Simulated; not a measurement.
# RaF2 (Fm-3m): Cd_Ra, q = +1

Wanted: the geometry of Cd_Ra at charge +1 in RaF2 (Fm-3m), and the states that it brings. We take a cell of 48 host atoms with 1 Ra taken out and 1 Cd put in.

Program: an electronic-structure code. Level of theory: plane-wave PAW DFT, PBEsol; relaxation and single points of a defect supercell at fixed charge in a uniform background. Results are calculated unless marked as measured.

## (1) Set-up

The cell holds 48 atoms: 15 Ra, 1 Cd and 32 F. Its edges and angles: a = 10.965 Å, b = 10.965 Å, c = 10.965 Å, α = 109.5°, β = 109.5°, γ = 109.5°. It derives from RaF2 (space group Fm-3m). Nearest the centre at fractional (0.750, 0.750, 0.500): Cd16 at 0.00 Å, F32 at 2.74 Å, F31 at 2.74 Å, F17 at 2.74 Å, F28 at 2.74 Å, F45 at 2.74 Å, F48 at 2.74 Å, F36 at 2.74 Å. The cell carries charge +1.

Screening for the image-charge correction: ε∞ = 2.45, ε0 = 8.44, from a response run on this crystal (DFPT, PBEsol) at that run's own cell.

The cell's shortest repeat is 11.0 Å.

Spin is on, and the cell's moment is fixed at 1 μB.

## (2) Relaxation, PBEsol

The atoms start from small random displacements, which break the site symmetry. Forces are taken at one point at (¼, ¼, ¼). The cell holds 1 electron fewer than the neutral one, with a uniform background that keeps it neutral on the whole. The electron count is odd, so at least one spin is unpaired; this run locks the moment at 1 μB.

A first try with fixed occupations did not converge (80 cycles in all, 2.5 min). This run has a Fermi–Dirac width of 0.01 eV.

Input file qp1_M1.relax_smeared/input.yaml:

```yaml
crystal:
  lattice:
    - [-6.33056001, 6.33056001, 6.33056001]
    - [6.33056001, -6.33056001, 6.33056001]
    - [6.33056001, 6.33056001, -6.33056001]
  atoms:
    - { symbol: Ra, position: [0.0, 0.0, 0.0] }
    - { symbol: Ra, position: [0.0, 0.25, 0.75] }
    - { symbol: Ra, position: [0.0, 0.5, 0.5] }
    - { symbol: Ra, position: [0.0, 0.75, 0.25] }
    - { symbol: Ra, position: [0.25, 0.0, 0.75] }
    - { symbol: Ra, position: [0.25, 0.25, 0.5] }
    - { symbol: Ra, position: [0.25, 0.5, 0.25] }
    - { symbol: Ra, position: [0.25, 0.75, 0.0] }
    - { symbol: Ra, position: [0.5, 0.0, 0.5] }
    - { symbol: Ra, position: [0.5, 0.25, 0.25] }
    - { symbol: Ra, position: [0.5, 0.5, 0.0] }
    - { symbol: Ra, position: [0.5, 0.75, 0.75] }
    - { symbol: Ra, position: [0.75, 0.0, 0.25] }
    - { symbol: Ra, position: [0.75, 0.25, 0.0] }
    - { symbol: Ra, position: [0.75, 0.5, 0.75] }
    - { symbol: Ra, position: [0.75, 0.75, 0.5] }
    - { symbol: F, position: [0.0, 0.0, 0.75] }
    - { symbol: F, position: [0.0, 0.25, 0.5] }
    - { symbol: F, position: [0.0, 0.5, 0.25] }
    - { symbol: F, position: [0.0, 0.75, 0.0] }
    - { symbol: F, position: [0.25, 0.0, 0.5] }
    - { symbol: F, position: [0.25, 0.25, 0.25] }
    - { symbol: F, position: [0.25, 0.5, 0.0] }
    - { symbol: F, position: [0.25, 0.75, 0.75] }
    - { symbol: F, position: [0.5, 0.0, 0.25] }
    - { symbol: F, position: [0.5, 0.25, 0.0] }
    - { symbol: F, position: [0.5, 0.5, 0.75] }
    - { symbol: F, position: [0.5, 0.75, 0.5] }
    - { symbol: F, position: [0.75, 0.0, 0.0] }
    - { symbol: F, position: [0.75, 0.25, 0.75] }
    - { symbol: F, position: [0.75, 0.5, 0.5] }
    - { symbol: F, position: [0.75, 0.75, 0.25] }
    - { symbol: F, position: [0.0, 0.0, 0.25] }
    - { symbol: F, position: [0.0, 0.25, 0.0] }
    - { symbol: F, position: [0.0, 0.5, 0.75] }
    - { symbol: F, position: [0.0, 0.75, 0.5] }
    - { symbol: F, position: [0.25, 0.0, 0.0] }
    - { symbol: F, position: [0.25, 0.25, 0.75] }
    - { symbol: F, position: [0.25, 0.5, 0.5] }
    - { symbol: F, position: [0.25, 0.75, 0.25] }
    - { symbol: F, position: [0.5, 0.0, 0.75] }
    - { symbol: F, position: [0.5, 0.25, 0.5] }
    - { symbol: F, position: [0.5, 0.5, 0.25] }
    - { symbol: F, position: [0.5, 0.75, 0.0] }
    - { symbol: F, position: [0.75, 0.0, 0.5] }
    - { symbol: F, position: [0.75, 0.25, 0.25] }
    - { symbol: F, position: [0.75, 0.5, 0.0] }
    - { symbol: F, position: [0.75, 0.75, 0.75] }
  supercell: [1, 1, 1]
  defects: [{ substitution: { at: 15, symbol: Cd } }]
total_charge: 1
basis:
  ecutwfc: 420
  xc_grid: 2
hamiltonian:
  xc: pbesol
kpoints:
  mp_grid: { grid: [1, 1, 1], shift: [0.25, 0.25, 0.25] }
magnetization:
  spin_polarized: true
  initial_magnetization: 1
  spin_locking: { lock_magnetization: hard }
scf:
  occupations: { method: fermi_dirac, width: 0.01 }
  max_iter: 80
output:
  forces: true
  charged_corrections: { epsilon: 2.45, static_epsilon: 8.44 }
relax:
  f_tol: 0.02
  max_steps: 80
  random_displacement: { seed: 7131 }
checkpoint:
  write: "../qp1_M1.relax_smeared.run"
  compress: false
  write_wavefunctions: true
  write_every: 100000
```

Started as:

```
dft run input.yaml --threads 4 --pin off --max-ram 7536MiB --backend cpu --events-out ev --progress --plain --runs-dir out
```

Numbers of over 12 decimals in the logs are rounded to 6 here.

The log of the run:

```text
[... repeated set-up lines and file paths are left out, and long positions are rounded to six places ...]
Warning: basis.ecutwfc = 420 eV is below the records' recommended 540 eV, and the density's cutoff is lower with it unless basis.ecutrho_ratio is high enough to keep the records' density cutoff: compare with a run at a higher cutoff
Engine: dft, aarch64-unknown-linux-gnu
Pseudopotentials: kind: paw
Pseudopotential: Ra, paw, valence charge 20, recommended cutoff 540 eV (normal), Ra.paw
Pseudopotential: Cd, paw, valence charge 20, recommended cutoff 420 eV (normal), Cd.paw
Pseudopotential: F, paw, valence charge 7, recommended cutoff 420 eV (normal), F.paw
Functional definition: PBEsol
  exchange = pbesol_x
  correlation = pbesol_c
Crystal: 48 atoms, lattice volume = 1014.814 Å³
Basis set: ecut = 420 eV, 19861 PW (Γ), exchange–correlation on 180×180×180 points (8 copies of the dense FFT grid, shifted against one another)
Bands: 327, of which v1, the nominal top of the filled ones, is band 272 counted from 1 (271 counted from 0)
Symmetry: 1 space group operations
k-points: 1
Non-local potential: Ra, projectors of the file, l = 0: 3, l = 1: 3, l = 2: 3, l = 3: 3
Non-local potential: Cd, projectors of the file, l = 0: 3, l = 1: 2, l = 2: 2, l = 3: 1
Non-local potential: F, projectors of the file, l = 0: 2, l = 1: 2, l = 2: 1
PAW form: soft (Blöchl's): semilocal exchange-correlation on the pseudo side does not see the compensation charge
PAW frozen core: Ra, regenerated for the run's functional, and the local potential with it (the file was generated under x = pbe(κ = 0.804, μ = 0.219515), c = pbe(β = 0.066725))
PAW frozen core: Cd, regenerated for the run's functional, and the local potential with it (the file was generated under x = pbe(κ = 0.804, μ = 0.219515), c = pbe(β = 0.066725))
PAW frozen core: F, regenerated for the run's functional, and the local potential with it (the file was generated under x = pbe(κ = 0.804, μ = 0.219515), c = pbe(β = 0.066725))
PAW one-centre angular grid: Ra, 590 points (default); XC on 64 Gauss nodes
PAW one-centre angular grid: Cd, 590 points (default); XC on 64 Gauss nodes
PAW one-centre angular grid: F, 110 points (default); XC on 64 Gauss nodes
Initial density: superposition of atomic densities (chi_scale 0.1, normalization cell, long waves kept (reshape's long-wave potential 0.17 eV rms))
Starting moments: Σ|m| = 1 μB on 48 of 48 sites
Initial wavefunctions: pseudopotential atomic-orbital guess
Functional: x = pbesol(κ = 0.804, μ = 0.123457), c = pbesol(β = 0.046)
SCF iter   1: F=—  HF=-261806.509963 eV  |F-HF|=—  |Δ(HF+E_count)|=         —  Δρ=1.17e-1 (↑1.15e-1 ↓1.17e-1)  dr2=5.31e2  dr2_m=3.44e-1  M=1.000 μB ∫|m|=1.113 μB  β_m=0.30  ethr=3.10e-3  ⟨swp⟩=6.0  Hψ=2648  notcnv=0  defer=84
preconditioner: auto → Resta (q_TF=auto, 2.458 Å⁻¹)  ε∞=4.0  [insulator: Δε(μ)=0.081 eV  Ē_g=12.660 eV  σ=0.010 eV  W_gap=0.97  n_scr=248 (ndim 8)  ℏωp=22.0 eV  f_vac=0.044  D(μ)=3.67/eV (n_scr^D=12)  ε∞_Penn≈4.0]
spin=Collinear: Resta preconditioning applied to the charge; magnetization (m = ρ↑ − ρ↓) channel mixes plain (no charge-response kernel on spin).
SCF iter   2: F=—  HF=-261695.330501 eV  |F-HF|=—  |Δ(HF+E_count)|=    1.11e2  Δρ=3.09e-2 (↑2.61e-2 ↓3.09e-2)  dr2=6.50e1  dr2_m=5.04e-1  M=1.000 μB ∫|m|=1.096 μB  β_m=0.34  ethr=3.10e-3  ⟨swp⟩=4.0  Hψ=1362  notcnv=0  defer=102
SCF iter   3: F=—  HF=-261679.364899 eV  |F-HF|=—  |Δ(HF+E_count)|=    1.60e1  Δρ=2.45e-2 (↑1.63e-2 ↓2.45e-2)  dr2=2.89e1  dr2_m=5.93e-1  M=1.000 μB ∫|m|=1.120 μB  β_m=0.48  ethr=3.10e-3  ⟨swp⟩=4.0  Hψ=1160  notcnv=0  defer=102
SCF iter   4: F=—  HF=-261672.385326 eV  |F-HF|=—  |Δ(HF+E_count)|=    6.98e0  Δρ=2.50e-2 (↑1.21e-2 ↓2.50e-2)  dr2=1.57e1  dr2_m=6.70e-1  M=1.000 μB ∫|m|=1.137 μB  β_m=0.46  ethr=3.10e-3  ⟨swp⟩=4.0  Hψ=1132  notcnv=0  defer=102
SCF iter   5: F=—  HF=-261669.032104 eV  |F-HF|=—  |Δ(HF+E_count)|=    3.35e0  Δρ=1.59e-2 (↑4.96e-3 ↓1.59e-2)  dr2=3.50e0  dr2_m=4.49e-1  M=1.000 μB ∫|m|=1.158 μB  β_m=0.47  ethr=2.89e-3  ⟨swp⟩=5.0  Hψ=1136  notcnv=0  defer=102
SCF iter   6: F=—  HF=-261668.629478 eV  |F-HF|=—  |Δ(HF+E_count)|=   4.03e-1  Δρ=1.10e-2 (↑4.01e-3 ↓1.10e-2)  dr2=1.74e0  dr2_m=2.93e-1  M=1.000 μB ∫|m|=1.135 μB  β_m=0.67  ethr=6.44e-4  ⟨swp⟩=3.0  Hψ=1120  notcnv=0  defer=102
SCF iter   7: F=—  HF=-261668.927596 eV  |F-HF|=—  |Δ(HF+E_count)|=   2.98e-1  Δρ=1.30e-2 (↑4.69e-3 ↓1.30e-2)  dr2=2.47e0  dr2_m=2.74e-1  M=1.000 μB ∫|m|=1.136 μB  β_m=0.56  ethr=3.20e-4  ⟨swp⟩=4.5  Hψ=1034  notcnv=0  defer=102
SCF iter   8: F=—  HF=-261668.800779 eV  |F-HF|=—  |Δ(HF+E_count)|=   1.27e-1  Δρ=9.74e-3 (↑2.01e-3 ↓9.74e-3)  dr2=1.34e0  dr2_m=1.81e-1  M=1.000 μB ∫|m|=1.123 μB  β_m=0.48  ethr=3.20e-4  ⟨swp⟩=2.5  Hψ=1020  notcnv=0  defer=102
SCF iter   9: F=—  HF=-261668.715272 eV  |F-HF|=—  |Δ(HF+E_count)|=   8.55e-2  Δρ=9.14e-3 (↑1.43e-3 ↓9.14e-3)  dr2=9.59e-1  dr2_m=1.88e-1  M=1.000 μB ∫|m|=1.100 μB  β_m=0.54  ethr=2.47e-4  ⟨swp⟩=2.5  Hψ=1020  notcnv=0  defer=102
SCF iter  10: F=—  HF=-261668.742334 eV  |F-HF|=—  |Δ(HF+E_count)|=   2.71e-2  Δρ=9.79e-3 (↑1.79e-3 ↓9.79e-3)  dr2=1.20e0  dr2_m=1.95e-1  M=1.000 μB ∫|m|=1.100 μB  β_m=0.42  ethr=1.77e-4  ⟨swp⟩=3.0  Hψ=922  notcnv=0  defer=102
SCF iter  11: F=—  HF=-261668.745766 eV  |F-HF|=—  |Δ(HF+E_count)|=   3.43e-3  Δρ=6.84e-3 (↑1.17e-3 ↓6.84e-3)  dr2=6.74e-1  dr2_m=9.68e-2  M=1.000 μB ∫|m|=1.084 μB  β_m=0.33  ethr=1.77e-4  ⟨swp⟩=3.0  Hψ=922  notcnv=0  defer=102
SCF iter  12: F=—  HF=-261668.720161 eV  |F-HF|=—  |Δ(HF+E_count)|=   2.56e-2  Δρ=3.73e-3 (↑9.08e-4 ↓3.73e-3)  dr2=1.75e-1  dr2_m=3.38e-2  M=1.000 μB ∫|m|=1.067 μB  β_m=0.53  ethr=1.24e-4  ⟨swp⟩=1.5  Hψ=553  notcnv=0  defer=102
SCF iter  13: F=—  HF=-261668.745869 eV  |F-HF|=—  |Δ(HF+E_count)|=   2.57e-2  Δρ=5.35e-3 (↑1.07e-3 ↓5.35e-3)  dr2=3.73e-1  dr2_m=5.26e-2  M=1.000 μB ∫|m|=1.068 μB  β_m=0.40  ethr=3.23e-5  ⟨swp⟩=4.5  Hψ=929  notcnv=0  defer=102
SCF iter  14: F=—  HF=-261668.733646 eV  |F-HF|=—  |Δ(HF+E_count)|=   1.22e-2  Δρ=3.13e-3 (↑4.81e-4 ↓3.13e-3)  dr2=1.32e-1  dr2_m=2.21e-2  M=1.000 μB ∫|m|=1.060 μB  β_m=0.33  ethr=3.23e-5  ⟨swp⟩=3.0  Hψ=894  notcnv=0  defer=102
SCF iter  15: F=—  HF=-261668.737354 eV  |F-HF|=—  |Δ(HF+E_count)|=   3.71e-3  Δρ=2.20e-3 (↑3.70e-4 ↓2.20e-3)  dr2=6.59e-2  dr2_m=9.46e-3  M=1.000 μB ∫|m|=1.055 μB  β_m=0.26  ethr=2.43e-5  ⟨swp⟩=3.0  Hψ=566  notcnv=0  defer=102
SCF iter  16: F=—  HF=-261668.740804 eV  |F-HF|=—  |Δ(HF+E_count)|=   3.45e-3  Δρ=2.32e-3 (↑2.62e-4 ↓2.32e-3)  dr2=6.31e-2  dr2_m=1.19e-2  M=1.000 μB ∫|m|=1.052 μB  β_m=0.25  ethr=1.21e-5  ⟨swp⟩=3.0  Hψ=566  notcnv=0  defer=102
[...]
iter 19 did not close the SCF: its close was put off for a magnetic moment that had not settled (scf_convergence_deferred on its scf_iter line)
SCF iter  19: F=-261670.081558 eV  HF=-261670.081558 eV  |F-HF|=3.87e-8  |Δ(HF+E_count)|=   2.12e-8  Δρ=2.81e-6 (↑9.87e-7 ↓2.81e-6)  dr2=3.54e-8  dr2_m=2.21e-8  M=1.000 μB ∫|m|=1.070 μB  β_m=0.20  ethr=1.84e-11  ⟨swp⟩=2.5  Hψ=1206  notcnv=0
iter 20 did not close the SCF: its close was put off for a magnetic moment that had not settled (scf_convergence_deferred on its scf_iter line)
SCF iter  20: F=-261670.081558 eV  HF=-261670.081558 eV  |F-HF|=2.98e-8  |Δ(HF+E_count)|=   4.57e-8  Δρ=3.05e-6 (↑6.13e-7 ↓3.05e-6)  dr2=5.98e-8  dr2_m=2.35e-8  M=1.000 μB ∫|m|=1.070 μB  β_m=0.22  ethr=6.52e-12  ⟨swp⟩=1.0  Hψ=1490  notcnv=0
iter 21 did not close the SCF: its close was put off for a magnetic moment that had not settled (scf_convergence_deferred on its scf_iter line)
SCF iter  21: F=-261670.081558 eV  HF=-261670.081558 eV  |F-HF|=4.11e-8  |Δ(HF+E_count)|=   1.28e-8  Δρ=2.68e-6 (↑5.08e-7 ↓2.68e-6)  dr2=5.54e-8  dr2_m=1.61e-8  M=1.000 μB ∫|m|=1.070 μB  β_m=0.20  ethr=6.52e-12  ⟨swp⟩=1.0  Hψ=1487  notcnv=0
iter 22 did not close the SCF: its close was put off for a magnetic moment that had not settled (scf_convergence_deferred on its scf_iter line)
SCF iter  22: F=-261670.081558 eV  HF=-261670.081558 eV  |F-HF|=3.73e-9  |Δ(HF+E_count)|=  4.37e-10  Δρ=8.29e-7 (↑2.73e-7 ↓8.29e-7)  dr2=5.89e-9  dr2_m=1.44e-9  M=1.000 μB ∫|m|=1.070 μB  β_m=0.22  ethr=6.52e-12  ⟨swp⟩=1.0  Hψ=1492  notcnv=0
iter 23 did not close the SCF: its close was put off for a magnetic moment that had not settled (scf_convergence_deferred on its scf_iter line)
SCF iter  23: F=-261670.081558 eV  HF=-261670.081558 eV  |F-HF|=3.03e-9  |Δ(HF+E_count)|=  2.91e-10  Δρ=6.70e-7 (↑2.22e-7 ↓6.70e-7)  dr2=4.84e-9  dr2_m=1.12e-9  M=1.000 μB ∫|m|=1.070 μB  β_m=0.22  ethr=1.09e-12  ⟨swp⟩=1.0  Hψ=1480  notcnv=0
iter 24 did not close the SCF: its close was put off for a magnetic moment that had not settled (scf_convergence_deferred on its scf_iter line)
SCF iter  24: F=-261670.081558 eV  HF=-261670.081558 eV  |F-HF|=9.90e-10  |Δ(HF+E_count)|=  3.49e-10  Δρ=4.76e-7 (↑1.56e-7 ↓4.76e-7)  dr2=1.70e-9  dr2_m=6.04e-10  M=1.000 μB ∫|m|=1.070 μB  β_m=0.30  ethr=1.00e-12  ⟨swp⟩=1.0  Hψ=1214  notcnv=0
SCF iter  25: F=-261670.081558 eV  HF=-261670.081558 eV  |F-HF|=2.85e-9  |Δ(HF+E_count)|=  4.07e-10  Δρ=4.17e-7 (↑1.23e-7 ↓4.17e-7)  dr2=3.10e-9  dr2_m=3.34e-10  M=1.000 μB ∫|m|=1.070 μB  ethr=1.00e-12  ⟨swp⟩=1.0  Hψ=1216  notcnv=0
SCF 5 converged in 25 iterations: F = -261670.081558 eV  dr2 = 3.10e-9
relax step   5: F+E_penalty+E_count = -261670.08155836 eV  Δ(F+E_penalty+E_count) = -4.063e-3 eV  max|allowed force component| = 5.431e-3 eV/Å  Δτ_max = 0.0345 Å  (25 SCF iters, accepted)
NSCF: frozen V_eff on 1 k-points
the band table was solved once a step of the walk had ended and its energy, with any forces and stress, was formed, with the checks that follow a solve (2549 applications of the Hamiltonian). They found nothing against the state; [...]
SCF converged after 25 iterations
Stability checked in part: among states of this total moment the steps that led to this state did not find it unstable. No probe was made; neither looks for a lower state of another moment (fixed_total_moment; see scf.lower_state_search)
Magnetization: 1.0000 μB (272.0000 up, 271.0000 down)
Absolute magnetization: 1.0707 μB (∫|ρ↑−ρ↓|, with the PAW one-centre terms)
Spin contamination: 0.0007 ħ² per cell (⟨S²⟩ above its minimum at these occupations)
Per-site moments (μB) at R_I (Å): [(0.0043029, 1.127171), (0.00400825, 1.125987), (0.00383511, 1.125880), [... 45 left out ...]
Free energy (F): -261670.081558 eV
Harris-Foulkes:  -261670.081558 eV  (|F-HF|=2.85e-9)
Internal energy: -261670.062380 eV  (E = F + TS)
E sigma→0 (E₀):  -261670.071969 eV
Entropy (-TS):   -0.019179 eV (-0.400 meV/atom)
Fermi energy:    4.636128 (↑ 7.423180, ↓ 4.636128) eV
--- Per-component energies (eV) ---
  E_band       = -9562.516879
  E_kinetic    = 11982.206054
  E_local      = -66497.114815  (includes V_loc(G=0)·N_el)
  E_nonlocal   = 9723.606836
  E_hartree    = 25310.072837
  E_xc         = -11614.328356
  E_vxc        = -6418.202922  (∫ρ·V_xc dr)
  E_paw        = -179104.203928  (= ΣΔE_a)
  E_vpaw       = -8974.239017  (= ΣTr[D̂ρ^β])
  E_aug_tail   = 1.081269  (compensation charges beyond the density's cutoff)
  E_ewald      = -51476.355617
  E_core_change = 4.973341  (= ΣΔE_core)
  E_smearing   = -0.019179  (= −TS)
  E_closure    = 0.000000  (closes the sum)
  E_deformation_potential = 15.498915  (in the stress; not in F)
  Σ components = -261670.081558   (vs F -261670.081558, Δ=0.00e0)
--- Forces (eV/Å), atoms counted from 1 ---
  atom   1  Ra    -0.00345233    -0.00266363    -0.00014566
  atom   2  Ra    -0.00450014    -0.00035022    -0.00422448
  [... 10 atoms left out ...]
  atom  13  Ra    -0.00072323     0.00424008    -0.00217682
  [... 2 atoms left out ...]
  atom  16  Cd    -0.00105391     0.00088489     0.00092582
  atom  17  F      0.00017902    -0.00126425     0.00097132
  [... 10 atoms left out ...]
  atom  28  F      0.00281966    -0.00291758    -0.00041203
  [... 2 atoms left out ...]
  atom  31  F     -0.00401666     0.00243948    -0.00216490
  atom  32  F      0.00056031     0.00012719     0.00052925
  [... 3 atoms left out ...]
  atom  36  F     -0.00104592     0.00114070    -0.00018613
  [... 6 atoms left out ...]
  atom  43  F     -0.00070024     0.00056015    -0.00021013
  [... 1 atom left out ...]
  atom  45  F      0.00401356    -0.00369674     0.00387414
  [... 2 atoms left out ...]
  atom  48  F     -0.00049714    -0.00012383    -0.00022590
  max |Σ_I F_I| component: 6.11e-5 eV/Å
--- Charged-cell corrections in eV (Makov–Payne, q = +1.000 e, ε = 8.440) ---
  F (periodic)     = -261670.081558  (uncorrected; the corrections below are reported, never added to it)
  E_corr1          = +0.245198  (monopole, q²α_M/2εL)
  F Makov-Payne    = -261669.836360  (F + E_corr1; no measured alignment; for a localised charge, not one spread in a band: unchecked)
  no potential alignment in this run, which stands beside a crystal: run the host's input off dft write-host-input, and read the two finished runs by dft place-levels (neither reads a slab, a wire or a sheet, whose cell leaves a vacuum)
--- Band table (eV) ---
  k-point 0 ↑: bands = ["-93.8183", "-54.9376", "-54.9369", "-54.9354", [... 319 left out ...] "15.1274", "15.2005", "15.2046", "15.2101"]
  k-point 0 ↓: bands = ["-93.7935", "-54.9152", "-54.9129", "-54.9094", [... 319 left out ...] "15.1307", "15.2033", "15.2075", "15.2131"]
--- Relaxed structure (5 steps of the walk, 5 accepted, 0 SCFs on fresh bases) ---
  F+E_penalty+E_count = -261670.08155836 eV   max|allowed force component| = 5.431e-3 eV/Å
  atoms:
    - { symbol: Ra, position: [-0.003746, -0.002675, -0.006704] }
    - { symbol: Ra, position: [-0.003773, 0.244402, 0.745848] }
    [... 10 atoms left out ...]
    - { symbol: Ra, position: [0.748781, -0.003024, 0.250977] }
    [... 2 atoms left out ...]
    - { symbol: Cd, position: [0.748772, 0.749877, 0.498463] }
    - { symbol: F, position: [-0.027256, -0.026568, 0.722774] }
    [... 10 atoms left out ...]
    - { symbol: F, position: [0.526694, 0.749156, 0.498515] }
    [... 2 atoms left out ...]
    - { symbol: F, position: [0.748511, 0.529783, 0.498590] }
    - { symbol: F, position: [0.748458, 0.749215, 0.273644] }
    [... 3 atoms left out ...]
    - { symbol: F, position: [-0.029025, 0.750561, 0.498345] }
    [... 6 atoms left out ...]
    - { symbol: F, position: [0.524957, 0.526372, 0.274161] }
    [... 1 atom left out ...]
    - { symbol: F, position: [0.749131, -0.030096, 0.498331] }
    [... 2 atoms left out ...]
    - { symbol: F, position: [0.749175, 0.750548, 0.723169] }
```

It took 6.1 min on 4 threads of Arm Neoverse V2, shared host; peak memory 4.6 GiB; 24 min of CPU time.

The steps of the relaxation:

| step | energy less that of the first step (eV) | largest force component (eV/Å) |
| --- | --- | --- |
| 1 | 0.0000 | 0.6122 |
| 2 | -1.0595 | 0.2842 |
| 3 | -1.3243 | 0.0700 |
| 4 | -1.3329 | 0.0320 |
| 5 | -1.3369 | 0.0054 |

The atoms that moved most (Å, from the sites as typed, ahead of the random displacement, the mean shift of all atoms taken out):

| atom | dx | dy | dz | length |
| --- | --- | --- | --- | --- |
| F45 | -0.192 | 0.191 | -0.187 | 0.330 |
| F31 | 0.192 | -0.190 | 0.186 | 0.328 |
| F28 | -0.181 | 0.182 | 0.171 | 0.308 |
| F36 | 0.180 | -0.181 | -0.172 | 0.308 |
| F43 | 0.165 | 0.161 | 0.170 | 0.286 |
| F17 | -0.165 | -0.160 | -0.170 | 0.286 |
| F48 | -0.158 | -0.162 | 0.166 | 0.281 |
| F32 | 0.158 | 0.162 | -0.166 | 0.280 |

The largest force component ends at 0.0054 eV/Å, within the tolerance of 0.02 eV/Å. The energy fell by 1.34 eV, counted from the randomly displaced start.

Neighbours of Cd16 at the end:

| atom | distance (Å) |
| --- | --- |
| F45 | 2.412 |
| F31 | 2.413 |
| F28 | 2.433 |
| F36 | 2.434 |
| F43 | 2.455 |
| F17 | 2.456 |
| F48 | 2.460 |
| F32 | 2.462 |

[end of part 1 of 3]

[Logs are printed without paths, hosts, clocks, repeated set-up lines and the standing remarks that a program may print on its own settings, such as how far it seeks lower states.]

[Hosts, paths, dates, database ids (printed as entryN), source tags and the programs' standing remarks are cut or masked in the printed files.]

[A defect's name tells the site on which it was built; relaxed atoms can leave that site.]

[For some hosts the program warned that the k-mesh of the response run may be too coarse for force constants and the static dielectric constant; such warnings are not shown here.]
